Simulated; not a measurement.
## InSe (R3m): G0W0 under other settings

A base run on InSe (R3m), then changed inputs.

Calculated with the unnamed code; G0W0 on r2SCAN, plane waves, PAW.

The database entry behind the starting cell differs from later determinations by our own check (c about 1.5 % long), so it need not match the best structure at ambient conditions.

## 1. The starting structure

Symmetry: R3m, No. 160, trigonal system. The conventional cell has a = 4.000 Å, b = 4.000 Å, c = 25.320 Å, α = 90.00°, β = 90.00°, γ = 120.00°. In has 3 Se at 2.64 Å and 1 In at 2.82 Å nearest. In has 3 Se at 2.63 Å and 1 In at 2.82 Å nearest. Nearest to Se lie 3 In at 2.64 Å. Nearest to Se lie 3 In at 2.63 Å. Farther neighbours and most contacts between anions are not listed.

Coordinates:

```cif
data_structure
_symmetry_space_group_name_H-M 'P 1'
_symmetry_Int_Tables_number 1
_cell_length_a 8.7503
_cell_length_b 8.7503
_cell_length_c 8.7503
_cell_angle_alpha 26.425
_cell_angle_beta 26.425
_cell_angle_gamma 26.425
_cell_volume 116.95
loop_
_atom_site_label
_atom_site_type_symbol
_atom_site_fract_x
_atom_site_fract_y
_atom_site_fract_z
_atom_site_occupancy
In1 In 0.00000 0.00000 0.00000 1
In2 In 0.11140 0.11140 0.11140 1
Se3 Se 0.61650 0.61650 0.61650 1
Se4 Se 0.82810 0.82810 0.82810 1
```

The cell and positions come from the Crystallography Open Database and are kept as given unless a step says otherwise. The default PAW set here is soft_2. Its files were made with PBE.

## 2. The base run: 4×4×4 mesh, 349 empty bands, screening to 120 eV

G0W0 replaces the xc potential by the self-energy, built once from these orbitals. Only a window of levels is corrected, while the sums run over the empty bands that the input names.

Input file input.yaml:

```yaml
crystal:
  lattice:
    - [2.0, 1.1547005384, 8.44]
    - [-2.0, 1.1547005384, 8.44]
    - [0.0, -2.3094010768, 8.44]
  atoms:
    - { symbol: In, position: [0.0, 0.0, 0.0] }
    - { symbol: In, position: [0.1114, 0.1114, 0.1114] }
    - { symbol: Se, position: [0.6165, 0.6165, 0.6165] }
    - { symbol: Se, position: [0.8281, 0.8281, 0.8281] }
kpoints:
  mp_grid: { grid: [4, 4, 4] }
hamiltonian:
  xc: r2scan
scf:
  occupations: { method: fixed }
gw:
  n_empty_bands: 349
  ecut_chi: 120
  qp_bands: [v2, c2]
  qp_kpoints: band_edges
  screening: { model: contour_deformation }
```

Command:

```bash
$ dft run input.yaml --threads 3 --pin off --max-ram 92160MiB --backend cuda --events-out ev --progress --plain --runs-dir out --devices 1 --max-vram 13GiB  # rebuilt from the run's record
```

Numbers of over 12 decimals in the logs are rounded to 6 here.

Output:

```text
GPUs: using 1 of 1 available (devices: 1).
Engine: dft, x86_64-unknown-linux-gnu
Pseudopotentials: kind: paw
Pseudopotential: In, paw, valence charge 13, recommended cutoff 500 eV (meta_gga), In.paw
Pseudopotential: Se, paw, valence charge 16, recommended cutoff 500 eV (meta_gga), Se.paw
Functional definition: r2SCAN
  parameter k0 = 0.174
  parameter k1 = 0.065
  parameter a1 = 4.9479
  exchange = r2scan_x(k0 = k0, k1 = k1, a1 = a1)
  correlation = r2scan_c
device memory: the entry about to start is reckoned to put 3.8 GiB on a device that reports 39.7 GiB free (of which the cap on the GPU budget leaves the run 13.0 GiB)
GPU FFT provider: cuFFT
GPU libraries: cuBLAS 13.8.2, cuFFT 12.4.0, cuSOLVER 12.3.4
Crystal: 4 atoms, lattice volume = 116.948 Å³
Basis set: ecut = 500 eV, 2965 PW (Γ), exchange–correlation on 256×256×256 points (64 copies of the dense FFT grid, shifted against one another)
Bands: 35, of which v1, the nominal top of the filled ones, is band 29 counted from 1 (28 counted from 0)
Symmetry: 6 space group operations
Space group: R3m (ITA 160), of the structure as read, at distance tolerance 4.9e-5 Å
k-points: 13 of 64 (time reversal used)
Non-local potential: In, projectors of the file, l = 0: 2, l = 1: 2, l = 2: 2, l = 3: 2
Non-local potential: Se, projectors of the file, l = 0: 2, l = 1: 2, l = 2: 3, l = 3: 1
PAW form: soft (Blöchl's): semilocal exchange-correlation on the pseudo side does not see the compensation charge
PAW frozen core: In, regenerated for the run's functional (the file was generated under x = pbe(κ = 0.804, μ = 0.219515), c = pbe(β = 0.066725))
PAW frozen core: Se, regenerated for the run's functional (the file was generated under x = pbe(κ = 0.804, μ = 0.219515), c = pbe(β = 0.066725))
PAW one-centre angular grid: In, 590 points (default); XC on 289 of its mesh's 2783 points in the sphere
PAW one-centre angular grid: Se, 590 points (default); XC on 160 Gauss nodes
Initial density: superposition of atomic densities (neutral atoms: chi_scale 0, normalization atom), corrected by the library's trained network
Initial wavefunctions: pseudopotential atomic-orbital guess
GPU buffer pool allocated for 262144 grid points (all kernels)
GPU transforms: local potential and band sums: pruned to the plane-wave sphere, on 64×64×64
Functional: x = r2scan, c = r2scan; τ floored in thin density (d = 2e-4 eV/Å³)
SCF iter   1: F=—  HF=-22182.513806 eV  |F-HF|=—  |Δ(HF+E_count)|=         —  Δρ=6.19e-3  dr2=3.79e-2  dr2_τ=1.63e-2  ethr=1.77e-3  ⟨swp⟩=5.0  Hψ=1636  notcnv=0  defer=52
preconditioner: auto → Resta (q_TF=auto, 2.427 Å⁻¹)  ε∞=3.0  [insulator: Δε(μ)=0.846 eV  Ē_g=14.825 eV  n_scr=30 (ndim 8)  ℏωp=21.2 eV  f_vac=0.087  ε∞_Penn≈3.0]
[...]
E_nonlocal   = -454.896020
  E_hartree    = 3656.947070
  E_xc         = -598.131109
  E_vxc        = -424.333526  (∫ρ·V_xc dr)
  E_paw        = -12219.731579  (= ΣΔE_a)
  E_vpaw       = -213.030871  (= ΣTr[D̂ρ^β])
  E_aug_tail   = -0.000403  (compensation charges beyond the density's cutoff)
  E_vtau       = 25.147901  (kinetic-family band-sum trace: ∫τ·v_τ [+ j·A + Jᵃ·Aᵃ] dr)
  E_ewald      = -5364.203816
  E_core_change = -1.598449  (= ΣΔE_core)
  E_smearing   = -0.000000  (= −TS)
  E_closure    = 0.000000  (closes the sum)
  Σ components = -22182.526813   (vs F -22182.526813, Δ=0.00e0)
--- Band table (eV; the first three rows and the last of 13) ---
  k-point 0: bands = [... 25 lower, 5.6972, 5.6972, 5.7897, 5.7897, 9.1163, 9.6448, 11.8005, 11.8005, ... 2 higher]
  k-point 1: bands = [... 25 lower, 4.9589, 5.0949, 5.2313, 6.0258, 9.4079, 9.6048, 11.5174, 11.7386, ... 2 higher]
  k-point 2: bands = [... 25 lower, 4.6266, 4.6374, 4.7376, 5.3410, 8.5521, 9.3540, 11.0638, 11.4251, ... 2 higher]
  k-point 12: bands = [... 25 lower, 5.6266, 5.8666, 5.8666, 7.0613, 7.9252, 9.6901, 11.7184, 11.7184, ... 2 higher]
--- G₀W₀: contour deformation, 7 samples at zero and on the imaginary axis and 1 off it, 64 q-points, 349 empty bands' worth ---
  eigenvalues of the whole cell's RPA ε∞ on this k-mesh (on a slab, of 1 + 4πα/V) = 7.9562, 7.9562, 10.4949; static W/v taken at q = 0 is 0.131159
  gw.qp_kpoints: band_edges: 9 of 13 stored k-points solved, in 1 pass; an edge of the gap read off the rows below is read off those points alone
    valence top: of the k-points left out ik 8 came nearest to being solved in a further pass, in band 29 (counted from 1, as in the quasiparticle table): it holds the edge there only if its correction is more favourable than any solved in that band by at least 0.738 eV; those differ by 0.122 eV
    conduction bottom: of the k-points left out ik 7 came nearest to being solved in a further pass, in band 30 (counted from 1, as in the quasiparticle table): it holds the edge there only if its correction is more favourable than any solved in that band by at least 0.658 eV; those differ by 0.178 eV
    ik  band        ε_KS         Σx   Σc(E_QP)       V_xc       Z   E_QP_lin       E_QP  E_QP is
     1    28      5.2313   -17.6798     1.8643   -15.3716  0.7576     4.7828     4.7874  root
     1    29      6.0258   -15.7995     1.3063   -14.0203  0.7680     5.5477     5.5530  root
     1    30      9.4079    -7.7182    -3.7299   -11.5787  0.7953     9.5388     9.5385  root
     1    31      9.6048    -9.7495    -3.8090   -13.8096  0.7832     9.8571     9.8559  root
     2    28      4.7376   -17.2834     1.9977   -14.8170  0.7513     4.2631     4.2690  root
     2    29      5.3410   -15.5083     1.4290   -13.5842  0.7644     4.8403     4.8459  root
     2    30      8.5521    -7.7342    -3.3849   -11.1958  0.8006     8.6288     8.6288  root
     2    31      9.3540    -9.6547    -3.7942   -13.6887  0.7838     9.5950     9.5938  root
[...]
12    28      5.8666   -18.3293     1.7385   -16.1895  0.7635     5.4622     5.4653  root
    12    29      7.0613   -16.3134     0.8499   -15.0772  0.7786     6.6735     6.6751  root
    12    30      7.9252   -10.1624    -3.3090   -13.6002  0.8012     8.0541     8.0540  root
    12    31      9.6901    -8.0609    -4.0084   -12.2070  0.7941     9.8280     9.8277  root
[key lines of the parts left out:]
SCF converged after 7 iterations
Free energy (F): -22182.526813 eV
Fermi energy:    7.061300 eV
```

Wall time 80 s (1 × NVIDIA H100 80GB HBM3 (shared by 6 runs) with 3 threads of AMD EPYC 7R13 (Zen 3), shared host); peak memory 2.3 GiB.

Reading the cycles: dr2 is the Hartree energy of the density residual (eV), the measure of convergence; HF is the Harris–Foulkes estimate of the energy, which meets the free energy F at convergence.

Numbers from this step:

```
bands summed                                 : 378
RPA ε∞ on this mesh (eigenvalues)            : 7.956, 7.956, 10.49
plane waves in the screening matrix          : 363
q-points in the mesh                         : 64
G0W0 gap on the mesh                         : 1.379 eV
k of the valence top                         : -0.5, -0.5, -0.5
k of the conduction bottom                   : -0.5, -0.5, -0.5
starting gap on the mesh                     : 0.8639 eV
Z at the valence top                         : 0.7786
Z at the conduction bottom                   : 0.8012
least direct G0W0 gap on the computed points : 1.379 eV
```

The gap on the mesh goes from 0.86 eV to 1.38 eV, a correction of +0.52 eV. Between the two edge states, bare exchange in place of the xc potential would open the gap by 4.67 eV, and correlation takes back 4.16 eV.

## 3. Variant: other PAW set

input.yaml: that of step 2 with these lines changed.

```diff
@@ -14,2 +14,3 @@
   xc: r2scan
+  pseudopotentials: { kind: paw, source: jth }
 scf:
@@ -17,4 +18,4 @@
 gw:
-  n_empty_bands: 349
-  ecut_chi: 120
+  n_empty_bands: 265
+  ecut_chi: 100
   qp_bands: [v2, c2]
```

Output:

```text
Warning: <dir> the checks of this In dataset prove no rule for summing its radial tables, as where they were carried onto another mesh than they were made on, and Gregory's rule is taken, under which a leading mesh point left out moves its sums only by what lay on the interval it spanned. That does not make them correct, and they differ from Quantum ESPRESSO's on this file; a re-export a fraction of a mesh step off can move them. hamiltonian.pseudopotentials.radial_quadrature: simpson_from_first_knot sums it by `pw.x`'s rule; on a PAW file no value gives `pw.x`'s numbers. What more to know: hamiltonian.pseudopotentials.radial_quadrature, in the input reference
Warning: <dir> the checks of this Se dataset prove no rule for summing its radial tables, as where they were carried onto another mesh than they were made on, and Gregory's rule is taken, under which a leading mesh point left out moves its sums only by what lay on the interval it spanned. That does not make them correct, and they differ from Quantum ESPRESSO's on this file; a re-export a fraction of a mesh step off can move them. hamiltonian.pseudopotentials.radial_quadrature: simpson_from_first_knot sums it by `pw.x`'s rule; on a PAW file no value gives `pw.x`'s numbers. What more to know: hamiltonian.pseudopotentials.radial_quadrature, in the input reference
GPUs: using 1 of 1 available (devices: 1).
[... 2 set-up lines as in the run before ...]
Pseudopotential: In, paw, valence charge 13, recommended cutoff 9000 eV (normal), In.paw
Pseudopotential: Se, paw, valence charge 6, recommended cutoff 270 eV (normal), Se.paw
[... 6 set-up lines as in the run before ...]
Error: memory limit exceeded: the `cold-start seed` phase of `gw bands` needs 135.77 GiB against the run's memory maximum of 90.00 GiB; largest carriers: source scf tables 117.29 GiB, wavefunctions 12.69 GiB, plane-wave basis 2.18 GiB, fft grid 1.04 GiB, source scf state 0.70 GiB; this run sums exchange and correlation above basis.xc_grid: 1 (its plan line states the level, which a resume's fixed deck keeps): xc box  [...]
with nothing else changed it takes a maximum of at least 135.78 GiB, with nothing to spare, and 149.35 GiB leaves up to a tenth: --max-ram 149.35GiB where that set the maximum, else more of the term that did, and with no share typed, where 149.35 GiB is over 0.88 of the host's memory or its container's limit, a share of 0.88 or more that holds the maximum too (--max-ram-frac F), where one does; The budget is ten elev [...]
`gw bands` follows the SCF: where the deck gives it k-points, a mesh or a band count of its own, those are what to reduce (not on a resume, whose deck is fixed)
```

The job ended after 51 s (3 threads; peak memory 2.1 GiB).

Against the base:

```csv
setting,base,variant
files,default PAW,JTH PAW
empty bands,349,265
screening cutoff (eV),120,100
```

The input was rejected at the start.

The program's message: “Error: memory limit exceeded: the `cold-start seed` phase of `gw bands` needs 135.77 GiB against the run's memory maximum of 90.00 GiB; largest carriers: source scf tables 117.29 GiB, wavefunctions 12 …”

## 4. Summary of results

```yaml
base: 1.38 eV, 80 s
other_paw_set: refused, 51 s
```

Other PAW set: the run ended as refused. All runs here use a coarse mesh and modest cutoffs; they test settings and are not final values. The many-body steps are scalar-relativistic: spin-orbit coupling is not in them.

[Paths, hosts, dates, memory and timing lines, banners, echoed tables and standing remarks are left out of the program output.]

[Logs are printed without paths, hosts, clocks, repeated set-up lines and the standing remarks that a program may print on its own settings, such as how far it seeks lower states.]

[Runs of the session that timed out or met a known fault of the program may be left out.]

[Cells called generated may have been cut or substituted from an entry of the Crystallography Open Database or the Materials Project.]

[Hosts, paths, dates, database ids (printed as entryN), source tags and the programs' standing remarks are cut or masked in the printed files.]
